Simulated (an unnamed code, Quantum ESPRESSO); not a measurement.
## RbCdF3 (Pm-3m): modes at Γ and the response to a field

Aim: the zone-centre modes of RbCdF3 (Pm-3m).

Main program and level: Quantum ESPRESSO 7.5; DFT LDA, scalar-relativistic, plane waves, GBRV ultrasoft pseudopotentials.

### Step 1. Starting point

The structure is cubic, space group Pm-3m (No. 221). The conventional cell has a = 4.425 Å, b = 4.425 Å, c = 4.425 Å, α = 90.00°, β = 90.00°, γ = 90.00°. Rb has 12 F at 3.13 Å nearest. Nearest to Cd lie 6 F at 2.21 Å. Nearest to F lie 2 Cd at 2.21 Å and 4 Rb at 3.13 Å. Farther neighbours and most contacts between anions are not listed.

Coordinates:

```cif
data_structure
_symmetry_space_group_name_H-M 'P 1'
_symmetry_Int_Tables_number 1
_cell_length_a 4.4250
_cell_length_b 4.4250
_cell_length_c 4.4250
_cell_angle_alpha 90.000
_cell_angle_beta 90.000
_cell_angle_gamma 90.000
_cell_volume 86.64
loop_
_atom_site_label
_atom_site_type_symbol
_atom_site_fract_x
_atom_site_fract_y
_atom_site_fract_z
_atom_site_occupancy
Rb1 Rb 0.00000 0.00000 0.00000 1
Cd2 Cd 0.50000 0.50000 0.50000 1
F3 F 0.00000 0.50000 0.50000 1
F4 F 0.50000 0.00000 0.50000 1
F5 F 0.50000 0.50000 0.00000 1
```

### Step 2. A probe with smearing

Before anything dear is run, a loose run with smearing shows whether this is a metal and how far the cell is from rest.

The input, probe.in:

```
 &control
    calculation='scf',
    prefix='x',
    outdir='./tmp',
    pseudo_dir='./pseudo',
    tprnfor=.true.,
    tstress=.true.,
    verbosity='high',
 /
 &system
    ibrav=0,
    nat=5,
    ntyp=3,
    ecutwfc=45.0,
    ecutrho=270.0,
    occupations='smearing',
    smearing='gaussian',
    degauss=0.01,
 /
 &electrons
    conv_thr=1.0d-07,
    mixing_beta=0.7,
    electron_maxstep=100,
 /
ATOMIC_SPECIES
 Rb     85.4678  Rb.upf
 Cd    112.4140  Cd.upf
 F      18.9984  F.upf
CELL_PARAMETERS angstrom
     4.424980730    0.000000000    0.000000000
     0.000000000    4.424980730    0.000000000
     0.000000000    0.000000000    4.424980730
ATOMIC_POSITIONS crystal
 Rb     0.000000000   0.000000000   0.000000000
 Cd     0.500000000   0.500000000   0.500000000
 F      0.000000000   0.500000000   0.500000000
 F      0.500000000   0.000000000   0.500000000
 F      0.500000000   0.500000000   0.000000000
K_POINTS automatic
 4 4 4 0 0 0
```

Run with:

```bash
$ OMP_NUM_THREADS=1 mpirun -n 4 pw.x -nk 4 -in probe.in > probe.out
```

What it wrote:

```text
[banners, grids, parts of the stress and lines that vanish by symmetry left out]
Program PWSCF v.7.5
     Message from routine setup:
     using ibrav=0 with symmetry is DISCOURAGED, use correct ibrav instead
[...]
kinetic-energy cutoff     =      45.0000  Ry
     charge density cutoff     =     270.0000  Ry
     scf convergence threshold =      1.0E-07
[...]
Exchange-correlation=  SLA  PZ   NOGX NOGC
                           (   1   1   0   0   0   0   0)
[...]
48 Sym. Ops., with inversion, found
[...]
(     0          1          0      )
                  (     0          0          1      )
[...]
(  0.0000000  1.0000000  0.0000000 )
                  (  0.0000000  0.0000000  1.0000000 )
[...]
(     0         -1          0      )
                  (     0          0          1      )
[...]
( -1.0000000  0.0000000  0.0000000 )
                  (  0.0000000  1.0000000  0.0000000 )
[...]
number of k points=    10  Gaussian smearing, width (Ry)=  0.0100
[...]
End of self-consistent calculation
[...]
the Fermi energy is     5.4753 ev
!    total energy              =    -313.86283176 Ry
[...]
convergence has been achieved in   7 iterations
[...]
atom    1 type  1   force =     0.00000000    0.00000000    0.00000000
     atom    2 type  2   force =     0.00000000    0.00000000    0.00000000
     atom    3 type  3   force =     0.00000000    0.00000000    0.00000000
     atom    4 type  3   force =     0.00000000    0.00000000    0.00000000
     atom    5 type  3   force =     0.00000000    0.00000000    0.00000000
[...]
Total force =     0.000000     Total SCF correction =     0.000000
[...]
total   stress  (Ry/bohr**3)                   (kbar)     P=      -39.08
[...]
XML data file, charge density, pseudopotentials, collected wavefunctions

   JOB DONE.
```

Elapsed: 6.5 s, on 4 MPI ranks of Intel Xeon Platinum 8488C (Sapphire Rapids), shared host.

Read from the output:

| Quantity | Value |
| --- | --- |
| volume per atom | 17.33 Å³ |
| pressure | -3.908 GPa |
| gap on the k-mesh | 2.812 eV |

A gap of 2.8 eV opens on this mesh, so the crystal is taken as an insulator; the start stands at -3.9 GPa.

### Step 3. Relaxing the cell and atoms

The harmonic expansion starts where the forces on the atoms vanish, and stress shifts the frequencies, so cell and atoms are relaxed with tight thresholds.

relax.in, as its differences from probe.in of step 2:

```diff
@@ -1,3 +1,3 @@
  &control
-    calculation='scf',
+    calculation='vc-relax',
     prefix='x',
@@ -7,3 +7,5 @@
     tstress=.true.,
-    verbosity='high',
+    forc_conv_thr=2.0d-05,
+    etot_conv_thr=1.0d-07,
+    nstep=40,
  /
@@ -15,10 +17,14 @@
     ecutrho=270.0,
-    occupations='smearing',
-    smearing='gaussian',
-    degauss=0.01,
+    occupations='fixed',
+    nbnd=23,
  /
  &electrons
-    conv_thr=1.0d-07,
+    conv_thr=1.0d-11,
     mixing_beta=0.7,
     electron_maxstep=100,
+ /
+ &ions
+ /
+ &cell
+    press_conv_thr=0.1,
  /
```

Run with:

```bash
$ OMP_NUM_THREADS=1 mpirun -n 4 pw.x -nk 4 -in relax.in > relax.out
```

What it wrote:

```text
[banners, grids, parts of the stress and lines that vanish by symmetry left out]
[banner, memory and clock lines left out]
Program PWSCF v.7.5

[...]
kinetic-energy cutoff     =      45.0000  Ry
     charge density cutoff     =     270.0000  Ry
     scf convergence threshold =      1.0E-11
[...]
energy convergence thresh.=      1.0E-07
     force convergence thresh. =      2.0E-05
     press convergence thresh. =      1.0E-01
     Exchange-correlation=  SLA  PZ   NOGX NOGC
                           (   1   1   0   0   0   0   0)
[...]
48 Sym. Ops., with inversion, found
[...]
number of k points=    10
[...]
End of self-consistent calculation
[...]
highest occupied, lowest unoccupied level (ev):     3.2940    6.1062
!    total energy              =    -313.86283177 Ry
[...]
convergence has been achieved in   9 iterations
[...]
atom    1 type  1   force =     0.00000000    0.00000000    0.00000000
     atom    2 type  2   force =     0.00000000    0.00000000    0.00000000
     atom    3 type  3   force =     0.00000000    0.00000000    0.00000000
     atom    4 type  3   force =     0.00000000    0.00000000    0.00000000
     atom    5 type  3   force =     0.00000000    0.00000000    0.00000000
     Total force =     0.000000     Total SCF correction =     0.000000
[...]
total   stress  (Ry/bohr**3)                   (kbar)     P=      -38.81
[...]
number of bfgs steps    =   0
[...]
CELL_PARAMETERS (angstrom)
[...]
ATOMIC_POSITIONS (crystal)
Rb               0.0000000000        0.0000000000        0.0000000000
Cd               0.5000000000        0.5000000000        0.5000000000
F                0.0000000000        0.5000000000        0.5000000000
F                0.5000000000        0.0000000000        0.5000000000
[...]
New effective cutoffs (rho, wfc):  273.47   45.59
[...]
End of self-consistent calculation
[...]
highest occupied, lowest unoccupied level (ev):     3.5848    6.4135
!    total energy              =    -313.86540946 Ry
[...]
convergence has been achieved in   7 iterations
[...]
atom    1 type  1   force =     0.00000000    0.00000000    0.00000000
     atom    2 type  2   force =     0.00000000    0.00000000    0.00000000
     atom    3 type  3   force =     0.00000000    0.00000000    0.00000000
     atom    4 type  3   force =     0.00000000    0.00000000    0.00000000
     atom    5 type  3   force =     0.00000000    0.00000000    0.00000000
     Total force =     0.000000     Total SCF correction =     0.000000
[...]
total   stress  (Ry/bohr**3)                   (kbar)     P=      -27.36
[...]
number of bfgs steps    =   1
[...]
CELL_PARAMETERS (angstrom)
[...]
ATOMIC_POSITIONS (crystal)
[...]
New effective cutoffs (rho, wfc):  279.00   46.51
[...]
End of self-consistent calculation
[...]
highest occupied, lowest unoccupied level (ev):     4.0413    6.8921
!    total energy              =    -313.86744338 Ry
[...]
convergence has been achieved in  10 iterations
[...]
atom    1 type  1   force =     0.00000000    0.00000000    0.00000000
     atom    2 type  2   force =     0.00000000    0.00000000    0.00000000
     atom    3 type  3   force =     0.00000000    0.00000000    0.00000000
     atom    4 type  3   force =     0.00000000    0.00000000    0.00000000
[...]
Total force =     0.000000     Total SCF correction =     0.000000
[...]
total   stress  (Ry/bohr**3)                   (kbar)     P=       -7.78
[...]
number of bfgs steps    =   2
[...]
CELL_PARAMETERS (angstrom)
[...]
ATOMIC_POSITIONS (crystal)
[...]
New effective cutoffs (rho, wfc):  281.19   46.88
[...]
End of self-consistent calculation
[...]
highest occupied, lowest unoccupied level (ev):     4.2245    7.0830
!    total energy              =    -313.86758879 Ry
[...]
convergence has been achieved in   9 iterations
[...]
Total force =     0.000000     Total SCF correction =     0.000000
[...]
total   stress  (Ry/bohr**3)                   (kbar)     P=        0.65
[...]
number of bfgs steps    =   3
[...]
CELL_PARAMETERS (angstrom)
[...]
ATOMIC_POSITIONS (crystal)
[...]
New effective cutoffs (rho, wfc):  281.02   46.85
[...]
End of self-consistent calculation
[...]
highest occupied, lowest unoccupied level (ev):     4.2103    7.0683
!    total energy              =    -313.86758986 Ry
[...]
convergence has been achieved in   7 iterations
[...]
Total force =     0.000000     Total SCF correction =     0.000000
[...]
total   stress  (Ry/bohr**3)                   (kbar)     P=       -0.01
[...]
number of bfgs steps    =   4
[...]
small trust_radius: resetting bfgs history
[...]
CELL_PARAMETERS (angstrom)
[...]
ATOMIC_POSITIONS (crystal)
[...]
New effective cutoffs (rho, wfc):  281.02   46.85
[...]
End of self-consistent calculation
[...]
highest occupied, lowest unoccupied level (ev):     4.2104    7.0684
!    total energy              =    -313.86758986 Ry
[...]
convergence has been achieved in   4 iterations
[...]
atom    3 type  3   force =     0.00000000    0.00000000    0.00000000
     atom    4 type  3   force =     0.00000000    0.00000000    0.00000000
     atom    5 type  3   force =     0.00000000    0.00000000    0.00000000
     Total force =     0.000000     Total SCF correction =     0.000000
[...]
total   stress  (Ry/bohr**3)                   (kbar)     P=       -0.01
[...]
bfgs converged in   6 scf cycles and   5 bfgs steps
[...]
End of BFGS Geometry Optimization
     Final enthalpy           =    -313.8675898588 Ry
     File ./tmp/x.bfgs deleted, as requested
[...]
CELL_PARAMETERS (angstrom)
[...]
ATOMIC_POSITIONS (crystal)
[...]
F                0.5000000000        0.0000000000        0.5000000000
F                0.5000000000        0.5000000000        0.0000000000
[...]
Final scf calculation at the relaxed structure.
[...]
kinetic-energy cutoff     =      45.0000  Ry
     charge density cutoff     =     270.0000  Ry
     scf convergence threshold =      1.0E-13
[...]
press convergence thresh. =      1.0E-01
     Exchange-correlation=  SLA  PZ   NOGX NOGC
                           (   1   1   0   0   0   0   0)
[...]
48 Sym. Ops., with inversion, found
[...]
number of k points=    10
[...]
End of self-consistent calculation
[...]
highest occupied, lowest unoccupied level (ev):     4.2105    7.0684
!    total energy              =    -313.86748567 Ry
[...]
convergence has been achieved in  12 iterations
[...]
atom    1 type  1   force =     0.00000000    0.00000000    0.00000000
     atom    2 type  2   force =     0.00000000    0.00000000    0.00000000
     atom    3 type  3   force =     0.00000000    0.00000000    0.00000000
     atom    4 type  3   force =     0.00000000    0.00000000    0.00000000
     atom    5 type  3   force =     0.00000000    0.00000000    0.00000000
     Total force =     0.000000     Total SCF correction =     0.000000
[...]
total   stress  (Ry/bohr**3)                   (kbar)     P=        0.56
[...]
XML data file, charge density, pseudopotentials, collected wavefunctions
```

Elapsed: 30 s, on 4 MPI ranks; 2 min of CPU time.

The steps of the relaxation:

| step | energy less that of the first step (eV) | largest force (eV/Å) | pressure (GPa) | volume (Å³) |
| --- | --- | --- | --- | --- |
| 1 | 0.0000 | 0.0000 | -3.88 | 86.64 |
| 2 | -0.0351 | 0.0000 | -2.74 | 84.94 |
| 3 | -0.0627 | 0.0000 | -0.78 | 82.43 |
| 4 | -0.0647 | 0.0000 | 0.07 | 81.47 |
| 5 | -0.0647 | 0.0000 | 0.00 | 81.54 |
| 6 | -0.0647 | 0.0000 | 0.00 | 81.54 |
| 7 | -0.0633 | 0.0000 | 0.06 | 81.54 |

| conventional cell, symmetrised | before | after | change |
| --- | --- | --- | --- |
| a (Å) | 4.425 | 4.336 | -2.0 % |
| b (Å) | 4.425 | 4.336 | -2.0 % |
| c (Å) | 4.425 | 4.336 | -2.0 % |
| volume (Å³/atom) | 17.33 | 16.31 | -5.9 % |

The relaxed structure:

```xyz
5
Lattice="4.3364 0.0000 0.0000 0.0000 4.3364 0.0000 0.0000 0.0000 4.3364" Properties=species:S:1:pos:R:3 pbc="T T T"
Rb    0.0000    0.0000    0.0000
Cd    2.1682    2.1682    2.1682
F     0.0000    2.1682    2.1682
F     2.1682    0.0000    2.1682
F     2.1682    2.1682    0.0000
```

The last row of the table of steps is pw.x's closing run on a basis chosen anew for the final cell, so its energy can jump.

Read from the output:

* volume per atom: 16.31 Å³
* pressure: 0.05600 GPa
* gap on the k-mesh: 2.858 eV

The volume changes by -5.9 % from the cell with which this run began.

### Step 4. Ground state

Perturbation theory inherits every error of the wavefunctions, so the threshold is set near the limit of the arithmetic. With a gap, occupations are fixed, which also allows the response to an electric field.

The input, scf.in:

```
 &control
    calculation='scf',
    prefix='x',
    outdir='./tmp',
    pseudo_dir='./pseudo',
    tprnfor=.true.,
    tstress=.true.,
 /
 &system
    ibrav=0,
    nat=5,
    ntyp=3,
    ecutwfc=45.0,
    ecutrho=270.0,
    occupations='fixed',
    nbnd=23,
 /
 &electrons
    conv_thr=1.0d-12,
    mixing_beta=0.7,
    electron_maxstep=100,
 /
ATOMIC_SPECIES
 Rb     85.4678  Rb.upf
 Cd    112.4140  Cd.upf
 F      18.9984  F.upf
CELL_PARAMETERS angstrom
     4.336381570    0.000000000    0.000000000
     0.000000000    4.336381570    0.000000000
     0.000000000    0.000000000    4.336381570
ATOMIC_POSITIONS crystal
 Rb     0.000000000   0.000000000   0.000000000
 Cd     0.500000000   0.500000000   0.500000000
 F      0.000000000   0.500000000   0.500000000
 F      0.500000000   0.000000000   0.500000000
 F      0.500000000   0.500000000   0.000000000
K_POINTS automatic
 4 4 4 0 0 0
```

Run with:

```bash
$ OMP_NUM_THREADS=1 mpirun -n 4 pw.x -nk 4 -in scf.in > scf.out
```

What it wrote:

```text
[banners, grids, parts of the stress and lines that vanish by symmetry left out]
[banner, memory and clock lines left out]
Program PWSCF v.7.5

[...]
kinetic-energy cutoff     =      45.0000  Ry
     charge density cutoff     =     270.0000  Ry
     scf convergence threshold =      1.0E-12
[...]
Exchange-correlation=  SLA  PZ   NOGX NOGC
                           (   1   1   0   0   0   0   0)
[...]
48 Sym. Ops., with inversion, found
[...]
number of k points=    10
[...]
End of self-consistent calculation
[...]
highest occupied, lowest unoccupied level (ev):     4.2105    7.0684
!    total energy              =    -313.86748567 Ry
[...]
convergence has been achieved in  10 iterations
[...]
atom    1 type  1   force =     0.00000000    0.00000000    0.00000000
     atom    2 type  2   force =     0.00000000    0.00000000    0.00000000
     atom    3 type  3   force =     0.00000000    0.00000000    0.00000000
     atom    4 type  3   force =     0.00000000    0.00000000    0.00000000
     atom    5 type  3   force =     0.00000000    0.00000000    0.00000000
     Total force =     0.000000     Total SCF correction =     0.000000
[...]
total   stress  (Ry/bohr**3)                   (kbar)     P=        0.56
[...]
XML data file, charge density, pseudopotentials, collected wavefunctions
```

It took 7 s on 4 MPI ranks.

The cell stands at 0.056 GPa, close enough for phonons.

[end of part 1 of 3]

[Host names and launcher messages were left out of these logs when they were recorded.]

[Logs are printed without paths, hosts, clocks, repeated set-up lines and the standing remarks that a program may print on its own settings, such as how far it seeks lower states.]

[Hosts, paths, dates, database ids (printed as entryN), source tags and the programs' standing remarks are cut or masked in the printed files.]
